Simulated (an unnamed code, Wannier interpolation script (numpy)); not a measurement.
# HfS: Hall response under strain

How sensitive is the Hall response of HfS to the lattice?

Calculated with the unnamed code; PBE, plane waves, spinors with spin–orbit coupling; Wannier interpolation.

## (1) The structure

Symmetry: P-6m2, No. 187, hexagonal system. The conventional cell has a = 3.385 Å, b = 3.385 Å, c = 3.429 Å, α = 90.00°, β = 90.00°, γ = 120.00°. Nearest to Hf lie 6 S at 2.60 Å. Nearest to S lie 6 Hf at 2.60 Å. Farther neighbours and most contacts between anions are not listed.

The cell is taken from the Materials Project. The cell comes from a database of computed structures and need not be a phase that has been made.

## (2) Self-consistent run, the unnamed code

Without spin–orbit coupling the spin Hall conductivity of a non-magnetic crystal vanishes, so the run uses two-component states. It also sets the energy scale for the windows of the Wannier step. A path through the zone is solved too, as a test for the model.

File input.yaml:

```yaml
crystal:
  lattice:
    - [3.3851959966, 0.0, 0.0]
    - [-1.6925979983, 2.9316657298, 0.0]
    - [0.0, 0.0, 3.42923596]
  atoms:
    - { symbol: Hf, position: [0.0, 0.0, 0.0] }
    - { symbol: S, position: [0.66666667, 0.33333333, 0.5] }
kpoints:
  mp_grid: { grid: [7, 7, 6] }
  band_path:
    path:
      - [0.0, 0.0, 0.0]
      - [0.5, 0.0, 0.0]
      - [0.3333333333, 0.3333333333, 0.0]
      - [0.0, 0.0, 0.0]
      - [0.0, 0.0, 0.5]
      - [0.5, 0.0, 0.5]
    npoints: 15
scf:
  occupations: { method: fermi_dirac, width: 0.05 }
  n_extra_bands: 12
  max_iter: 120
hamiltonian:
  xc: pbe
magnetization:
  noncollinear: true
  spin_orbit: true
output:
  write_bands: true
  eigenvalues: true
checkpoint:
  write: ck
```

The run is started by

```console
> dft run input.yaml --threads 4 --pin off --max-ram 9216MiB --backend cpu --events-out ev --progress --plain --runs-dir out
```

Numbers of over 12 decimals in the logs are rounded to 6 here.

What it wrote:

```text
scf.n_extra_bands = 12 over 32 filled bands (N_el = 32.0): the run solves 44 bands
Engine: dft, x86_64-unknown-linux-gnu
Pseudopotentials: kind: paw_fr
Pseudopotential: Hf, paw_fr, valence charge 26, recommended cutoff 420 eV (normal), Hf.paw#standard-fr
Pseudopotential: S, paw_fr, valence charge 6, recommended cutoff 420 eV (normal), S.paw#standard-fr
Functional definition: PBE
[...]
k-point 0: bands = [... 28 lower, 14.8568, 14.8568, 15.5225, 15.5225, 20.2158, 20.2158, 21.1193, 21.1193, ... 8 higher]
  k-point 1: bands = [... 28 lower, 14.7221, 14.7651, 17.2711, 17.2711, 19.4622, 19.6612, 19.6612, 19.8004, ... 8 higher]
  k-point 2: bands = [... 28 lower, 14.9671, 15.0297, 18.4858, 18.7727, 18.7991, 18.7991, 19.4399, 19.4399, ... 8 higher]
  k-point 31: bands = [... 28 lower, 13.5115, 13.5203, 17.8756, 18.0420, 21.7218, 21.7617, 22.0986, 22.4417, ... 8 higher]
[key lines of the parts left out:]
SCF converged after 7 iterations
Magnetization: |M| = 0.0000 μB,  M = (+0.0000, +0.0000, +0.0000) μB
Free energy (F): -16645.045226 eV
Fermi energy:    18.763894 eV
```

Run time: 3.3 s. Hardware: 4 threads of AMD EPYC 9R14 (Zen 4), shared host; peak memory 0.58 GiB; 12 s of CPU time.

This step gave:

```yaml
fermi_energy: 18.76 eV
```

The run, held to time reversal, converged; its Fermi energy lies at 18.76 eV on this program's zero.

## (3) Overlaps and projections

Hall sums need up to millions of k-points, far too many to solve directly. Wannier functions carry the Hamiltonian from a coarse mesh to any point. States in the frozen window are kept exactly on the mesh, and the wide outer window gives the s and p orbitals states to project on.

Trial orbitals: Hf 6s, Hf 5d and S 3p (18 spinor functions). The windows are counted from the Fermi energy of the run before: outer to 13.7 eV above it, frozen to 2.5 eV.

input.yaml, the sections that differ from step 2:

```yaml
kpoints:
  mp_grid: { grid: [7, 7, 6] }
checkpoint:
  read: ck
output:
  wannier:
    kmesh: [5, 5, 4]
    projections:
      - { species: Hf, l: s, shell: 6 }
      - { species: Hf, l: d, shell: 5 }
      - { species: S, l: p, shell: 3 }
    seedname: w
    disentanglement: { window: [9.66, 32.47], frozen_window: [9.66, 21.32] }
# crystal, scf, hamiltonian, magnetization: as in step 2
```

What it wrote:

```text
[...]
Crystal: 2 atoms, lattice volume = 34.033 Å³
Basis set: ecut = 420 eV, 671 PW (Γ)
Bands: 44, of which v1, the nominal top of the filled ones, is band 32 counted from 1 (31 counted from 0)
Symmetry: 12 space group operations + 12 with time reversal
[...]
k-points: 32 of 294 (time reversal used)
Projection manifold: j_resolved (fully-relativistic pseudo-atomic orbitals)
[...]
k-point 0: bands = [... 28 lower, 14.8568, 14.8568, 15.5225, 15.5225, 20.2158, 20.2158, 21.1194, 21.1194, ... 8 higher]
  k-point 1: bands = [... 28 lower, 14.7220, 14.7651, 17.2711, 17.2711, 19.4623, 19.6613, 19.6613, 19.8005, ... 8 higher]
  k-point 2: bands = [... 28 lower, 14.9670, 15.0297, 18.4859, 18.7727, 18.7991, 18.7991, 19.4400, 19.4400, ... 8 higher]
  k-point 31: bands = [... 28 lower, 13.5115, 13.5202, 17.8756, 18.0421, 21.7218, 21.7617, 22.0986, 22.4418, ... 8 higher]
[key lines of the parts left out:]
SCF converged after 2 iterations
Magnetization: |M| = 0.0000 μB,  M = (+0.0000, +0.0000, +0.0000) μB
Free energy (F): -16645.045226 eV
Fermi energy:    18.763950 eV
```

The job ended after 4.8 s (4 threads; peak memory 0.59 GiB; 14 s of CPU time).

The run wrote the overlaps, projections and energies for the next step.

## (4) Berry-phase sums

Now the model is summed over the zone. Several meshes show the convergence; the finer ones use the symmetry of the state to skip equivalent points.

A script picks the subspace from the projections, lowers the spread by a short descent, and takes spin and orbital operators from the orthonormalised projections. Pairs of states closer than 0.02 eV are damped in the spin and orbital sums (the key broadening serves the optics alone). Meshes are rounded to multiples of the Wannier mesh, and the results are averaged over the point group, which imposes its zeros and equalities. The tops of the windows are set anew from the energies on the Wannier mesh. 

File berry.in:

```
seed = w
model = projections
fermi_energy = 18.76389
temperature = 100
threads = 4
electrons = 8
meshes = 35 35 28  75 75 60  110 110 88
reduce_mesh = true
outer_window = 9.66 32.35
frozen_window = 9.66 21.58
subspace_iterations = 15
spread_steps = 150
start = atomic
broadening = 0.2
plane = -0.5 -0.5 -0.0  1 0 0  0 1 0
plane_points = 61
node_window = 0.2
node_mesh = 14
bands_file = bands.tsv
path = 0 0 0  0.5 -0 0  0.33333333 0.33333333 0  0 0 0  0 0 0.5  0.5 -0 0.5
check_window = 1.5
```

The run is started by

```console
> python berry.py berry.in
```

What it wrote:

```text
Wannier interpolation of Berry-phase quantities

 bands 54, functions 18, k-points 100 (5 5 4), neighbours 8
 states in the outer window: 26 to 28; frozen: 8 to 16
 subspace: Omega_I = 34.3015 A^2 after 15 iterations; least singular value of the projections 3.24e-01; spread descent 101 steps; share on the trial orbitals 0.9732
 total spread 39.4690 A^2
   n      centre (A)                     spread (A^2)
   1    0.0000    0.0072    0.0000     3.8521
   2    0.0000    0.0072    0.0000     3.8521
   3    0.0000   -0.0034    0.0000     2.1619
   4    0.0000   -0.0034    0.0000     2.1619
   5    0.0000   -0.0559    0.0000     2.1476
   6    0.0000   -0.0559    0.0000     2.1476
[...]
sums are averaged over 24 operations of the point group (12 with time reversal)
 Fermi level of the model for 8 electrons at 100 K: 18.6688 eV (-95 meV from the typed one)

 bands on the path within 1.5 eV of the Fermi level: miss against the run's own, r.m.s. 67.1 meV, largest 312 meV (430 levels)
 model ready after 5 s

 anomalous Hall conductivity at the Fermi level (S/cm)
   mesh            T = 0: yz          zx          xy    |  T: yz          zx          xy       seconds   points summed
   35   35   28          0.0         0.0         0.0  |         0.0         0.0         0.0       3.4     34300
   75   75   60          0.0         0.0         0.0  |         0.0         0.0         0.0       2.1     21600
  110  110   88          0.0         0.0         0.0  |         0.0         0.0         0.0       6.0     62400
 mesh 35 35 28: spin Hall z:xy x:yz y:zx    -426.8    -105.6    -142.7; orbital    2175.0     981.1    1165.1; Nernst   0.000   0.000   0.000
 mesh 75 75 60: spin Hall z:xy x:yz y:zx    -424.8    -176.4    -120.1; orbital    2188.6     853.4    1151.4; Nernst   0.000   0.000   0.000
 mesh 110 110 88: spin Hall z:xy x:yz y:zx    -420.7    -130.6    -135.1; orbital    2191.7     923.1    1152.2; Nernst   0.000   0.000   0.000
 largest part removed by the averaging on the shifted mesh 35 35 28 (noise of model and mesh): ahc 9, shc 17, ohc 51

 at the Fermi level, T = 100 K: states below 8.000, density of states 0.098 /eV a cell
[...]
plasma energies xx yy zz (eV):    0.489    0.489    1.076
[...]
spin Hall conductivity ((hbar/e) S/cm); rows current, columns field
   x         0.0        0.0        0.0
             0.0        0.0     -130.6
             0.0      135.1        0.0
   y         0.0        0.0      130.6
             0.0        0.0        0.0
          -135.1        0.0        0.0
   z         0.0     -420.7        0.0
           420.7        0.0        0.0
             0.0        0.0        0.0
 orbital (atom-centred) Hall conductivity ((hbar/e) S/cm); rows current, columns field
   x         0.0        0.0        0.0
             0.0        0.0      923.1
             0.0    -1152.2        0.0
   y         0.0        0.0     -923.1
             0.0        0.0        0.0
          1152.2        0.0        0.0
   z         0.0     2191.7        0.0
         -2191.7        0.0        0.0
             0.0        0.0        0.0
[...]
curvature map on 61 x 61 points: largest |Omega| x y z (A^2)        0.0        0.0       95.2

 touching points of neighbouring bands within 0.2 eV: 7 found (0 s; the search isn't exhaustive)
    k (fractional)              lower band  E-EF (eV)  Chern number
   0.0000   0.0087   0.5000        9       0.138 line or unresolved
   0.0000  -0.0001   0.3135        8       0.102 line or unresolved
   0.0000  -0.0001  -0.3134        8       0.102 line or unresolved
  -0.2712  -0.4007   0.0000        8       0.052 line or unresolved
  -0.4045  -0.2725   0.0000        8       0.056 line or unresolved
   0.3146   0.2967   0.0000        8       0.086 line or unresolved
   0.3454   0.3675   0.0000        8       0.067 line or unresolved

 done after 17 s
```

It took 18 s on 4 threads; peak memory 0.23 GiB; 55 s of CPU time.

The model misses the run's bands near the Fermi energy by more than 50 meV r.m.s. or 400 meV, so its sums are not taken as properties.

This step gave:

```
least singular value of the projections            : 0.3244
miss along the path near the Fermi energy, r.m.s.  : 0.06708 eV
miss along the path near the Fermi energy, largest : 0.3122 eV
```

## (5) SCF on spinors, the unnamed code

The cell is changed (volume strain +0.030, counted from the unstrained cell), and the chain is run anew.

The cell differs from the one that the last finished run ended in (a 3.385 → 3.419 Å, b 3.385 → 3.419 Å, c 3.429 → 3.463 Å).

input.yaml, the sections that differ from step 3:

```yaml
crystal:
  lattice:
    - [3.41871497, 0.0, 0.0]
    - [-1.70935748, 2.96069401, 0.0]
    - [0.0, 0.0, 3.463191]
  atoms:
    - { symbol: Hf, position: [0.0, 0.0, 0.0] }
    - { symbol: S, position: [0.66666667, 0.33333333, 0.5] }
kpoints:
  mp_grid: { grid: [7, 7, 6] }
  band_path:
    path:
      - [0.0, 0.0, 0.0]
      - [0.5000000003, 5.0e-10, 0.0]
      - [0.3333333336, 0.3333333336, 0.0]
      - [0.0, 0.0, 0.0]
      - [0.0, 0.0, 0.5]
      - [0.5000000003, 5.0e-10, 0.5]
    npoints: 15
output:
  write_bands: true
  eigenvalues: true
checkpoint:
  write: ck
# scf, hamiltonian, magnetization: as in step 3
```

The run is started by

```console
> dft run input.yaml --threads 4 --pin off --max-ram 9216MiB --backend cpu --events-out ev --progress --plain --runs-dir out
```

What it wrote:

```text
[...]
Crystal: 2 atoms, lattice volume = 35.054 Å³
Basis set: ecut = 420 eV, 671 PW (Γ)
Bands: 44, of which v1, the nominal top of the filled ones, is band 32 counted from 1 (31 counted from 0)
Symmetry: 12 space group operations + 12 with time reversal
[...]
k-points: 32 of 294 (time reversal used)
Projection manifold: j_resolved (fully-relativistic pseudo-atomic orbitals)
[...]
k-point 0: bands = [... 28 lower, 14.2671, 14.2671, 15.0341, 15.0341, 19.4113, 19.4113, 20.4435, 20.4435, ... 8 higher]
  k-point 1: bands = [... 28 lower, 14.1750, 14.2184, 16.7167, 16.7167, 18.8495, 19.0552, 19.0552, 19.1898, ... 8 higher]
  k-point 2: bands = [... 28 lower, 14.4100, 14.4711, 17.9139, 18.1997, 18.2281, 18.2281, 18.8158, 18.8158, ... 8 higher]
  k-point 31: bands = [... 28 lower, 12.9542, 12.9583, 17.2947, 17.4497, 20.9967, 21.0320, 21.3239, 21.6656, ... 8 higher]
[key lines of the parts left out:]
SCF converged after 7 iterations
Magnetization: |M| = 0.0000 μB,  M = (+0.0000, +0.0000, +0.0000) μB
Free energy (F): -16645.043353 eV
Fermi energy:    18.183904 eV
```

Run time: 3.4 s. Hardware: 4 threads; peak memory 0.58 GiB.

Numbers from this step:

```yaml
fermi_energy: 18.18 eV
```

The run, held to time reversal, converged; its Fermi energy lies at 18.18 eV on this program's zero.

## (6) Wannier functions

The Wannier step is made anew for this run.

Trial orbitals: Hf 6s, Hf 5d and S 3p (18 spinor functions). The windows are counted from the Fermi energy of the run before: outer to 13.3 eV above it, frozen to 2.4 eV.

input.yaml, the sections that differ from step 5:

```yaml
kpoints:
  mp_grid: { grid: [7, 7, 6] }
checkpoint:
  read: ck
output:
  wannier:
    kmesh: [5, 5, 4]
    projections:
      - { species: Hf, l: s, shell: 6 }
      - { species: Hf, l: d, shell: 5 }
      - { species: S, l: p, shell: 3 }
    seedname: w
    disentanglement: { window: [9.21, 31.52], frozen_window: [9.21, 20.62] }
# crystal, scf, hamiltonian, magnetization: as in step 5
```

What it wrote:

```text
[...]
Crystal: 2 atoms, lattice volume = 35.054 Å³
Basis set: ecut = 420 eV, 671 PW (Γ)
Bands: 44, of which v1, the nominal top of the filled ones, is band 32 counted from 1 (31 counted from 0)
Symmetry: 12 space group operations + 12 with time reversal
[...]
k-points: 32 of 294 (time reversal used)
Projection manifold: j_resolved (fully-relativistic pseudo-atomic orbitals)
[...]
k-point 0: bands = [... 28 lower, 14.2670, 14.2670, 15.0342, 15.0342, 19.4113, 19.4113, 20.4436, 20.4436, ... 8 higher]
  k-point 1: bands = [... 28 lower, 14.1749, 14.2183, 16.7167, 16.7167, 18.8495, 19.0553, 19.0553, 19.1899, ... 8 higher]
  k-point 2: bands = [... 28 lower, 14.4099, 14.4710, 17.9139, 18.1998, 18.2282, 18.2282, 18.8158, 18.8158, ... 8 higher]
  k-point 31: bands = [... 28 lower, 12.9542, 12.9582, 17.2948, 17.4498, 20.9967, 21.0320, 21.3240, 21.6657, ... 8 higher]
[key lines of the parts left out:]
SCF converged after 2 iterations
Magnetization: |M| = 0.0000 μB,  M = (+0.0000, +0.0000, +0.0000) μB
Free energy (F): -16645.043353 eV
Fermi energy:    18.183965 eV
```

The job ended after 4.8 s (4 threads; peak memory 0.6 GiB).

The run wrote the overlaps, projections and energies for the next step.

## (7) Sums over the zone

The script again builds its own model from the overlaps and sums it.

File berry.in:

```
seed = w
model = projections
fermi_energy = 18.18390
temperature = 100
threads = 4
electrons = 8
meshes = 35 35 28  70 70 56  110 110 88
reduce_mesh = true
outer_window = 9.21 29.94
frozen_window = 9.21 20.88
subspace_iterations = 15
spread_steps = 150
start = atomic
broadening = 0.1
plane = -0.5 -0.5 -0.0  1 0 0  0 1 0
plane_points = 61
node_window = 0.2
node_mesh = 14
bands_file = bands.tsv
path = 0 0 0  0.5 5e-10 0  0.33333333 0.33333333 0  0 0 0  0 0 0.5  0.5 5e-10 0.5
check_window = 1.5
```

The run is started by

```console
> python berry.py berry.in
```

What it wrote:

```text
Wannier interpolation of Berry-phase quantities

 bands 52, functions 18, k-points 100 (5 5 4), neighbours 8
 states in the outer window: 22 to 26; frozen: 8 to 16
 subspace: Omega_I = 35.2949 A^2 after 15 iterations; least singular value of the projections 3.27e-01; spread descent 117 steps; share on the trial orbitals 0.9778
 total spread 40.4800 A^2
   n      centre (A)                     spread (A^2)
   1    0.0000    0.0152    0.0000     4.0687
   2    0.0000    0.0153    0.0000     4.0688
   3    0.0000   -0.0045    0.0000     2.2255
   4    0.0000   -0.0045    0.0000     2.2255
   5    0.0000   -0.0488    0.0000     2.1570
   6    0.0000   -0.0488    0.0000     2.1570
[...]
sums are averaged over 24 operations of the point group (12 with time reversal)
 Fermi level of the model for 8 electrons at 100 K: 18.1025 eV (-81 meV from the typed one)

 bands on the path within 1.5 eV of the Fermi level: miss against the run's own, r.m.s. 50.3 meV, largest 211 meV (488 levels)
 model ready after 5 s

 anomalous Hall conductivity at the Fermi level (S/cm)
   mesh            T = 0: yz          zx          xy    |  T: yz          zx          xy       seconds   points summed
   35   35   28          0.0         0.0         0.0  |         0.0         0.0         0.0       3.3     34300
   70   70   56          0.0         0.0         0.0  |         0.0         0.0         0.0       1.9     19200
  110  110   88          0.0         0.0         0.0  |         0.0         0.0         0.0       5.8     62400
 mesh 35 35 28: spin Hall z:xy x:yz y:zx    -426.8    -112.4    -144.4; orbital    2117.9     913.5    1145.5; Nernst   0.000   0.000   0.000
 mesh 70 70 56: spin Hall z:xy x:yz y:zx    -433.0    -122.4    -110.7; orbital    2117.0     922.1    1138.7; Nernst   0.000   0.000   0.000
 mesh 110 110 88: spin Hall z:xy x:yz y:zx    -429.1    -100.9    -118.7; orbital    2121.2     949.6    1139.3; Nernst   0.000   0.000   0.000
 largest part removed by the averaging on the shifted mesh 35 35 28 (noise of model and mesh): ahc 2, shc 7, ohc 20

 at the Fermi level, T = 100 K: states below 8.000, density of states 0.094 /eV a cell
[...]
plasma energies xx yy zz (eV):    0.409    0.409    1.021
[...]
spin Hall conductivity ((hbar/e) S/cm); rows current, columns field
   x         0.0        0.0        0.0
             0.0        0.0     -100.9
             0.0      118.7        0.0
   y         0.0        0.0      100.9
             0.0        0.0        0.0
          -118.7        0.0        0.0
   z         0.0     -429.1        0.0
           429.1        0.0        0.0
             0.0        0.0        0.0
 orbital (atom-centred) Hall conductivity ((hbar/e) S/cm); rows current, columns field
   x         0.0        0.0        0.0
             0.0        0.0      949.6
             0.0    -1139.3        0.0
   y         0.0        0.0     -949.6
             0.0        0.0        0.0
          1139.3        0.0        0.0
   z         0.0     2121.2        0.0
         -2121.2        0.0        0.0
             0.0        0.0        0.0
[...]
curvature map on 61 x 61 points: largest |Omega| x y z (A^2)        0.0        0.0      109.0

 touching points of neighbouring bands within 0.2 eV: 7 found (0 s; the search isn't exhaustive)
    k (fractional)              lower band  E-EF (eV)  Chern number
   0.0000   0.0143   0.4537        9       0.090 line or unresolved
   0.0000   0.0016  -0.5000        9       0.135 line or unresolved
  -0.0017   0.0023   0.3216        8       0.081 line or unresolved
  -0.0010   0.0005  -0.2820        8       0.021 line or unresolved
  -0.2755  -0.4070   0.0000        8       0.056 line or unresolved
  -0.4047  -0.2753   0.0000        8       0.051 line or unresolved
   0.3027   0.3189   0.0000        8       0.073 line or unresolved

 done after 17 s
```

It took 17 s on 4 threads; peak memory 0.22 GiB; 53 s of CPU time.

The model misses the run's bands near the Fermi energy by more than 50 meV r.m.s. or 400 meV, so its sums are not taken as properties.

This step gave:

| Property | Result |
| --- | --- |
| least singular value of the projections | 0.3268 |
| miss along the path near the Fermi energy, r.m.s. | 0.05029 eV |
| miss along the path near the Fermi energy, largest | 0.2113 eV |

(Part 1 of 2 ends here.)

[Logs and program files are shortened in this print: banners, set-up blocks, solver, clock and traceback lines can be left out without a mark of their own.]

[Logs are printed without paths, hosts, clocks, repeated set-up lines and the standing remarks that a program may print on its own settings, such as how far it seeks lower states.]

[Hosts, paths, dates, database ids (printed as entryN), source tags and the programs' standing remarks are cut or masked in the printed files.]

[Where a cell is said to come from a database of computed structures, the database is the Materials Project.]

[Lattice constants of own cells that a recipe calls measured were typed without a cited source.]
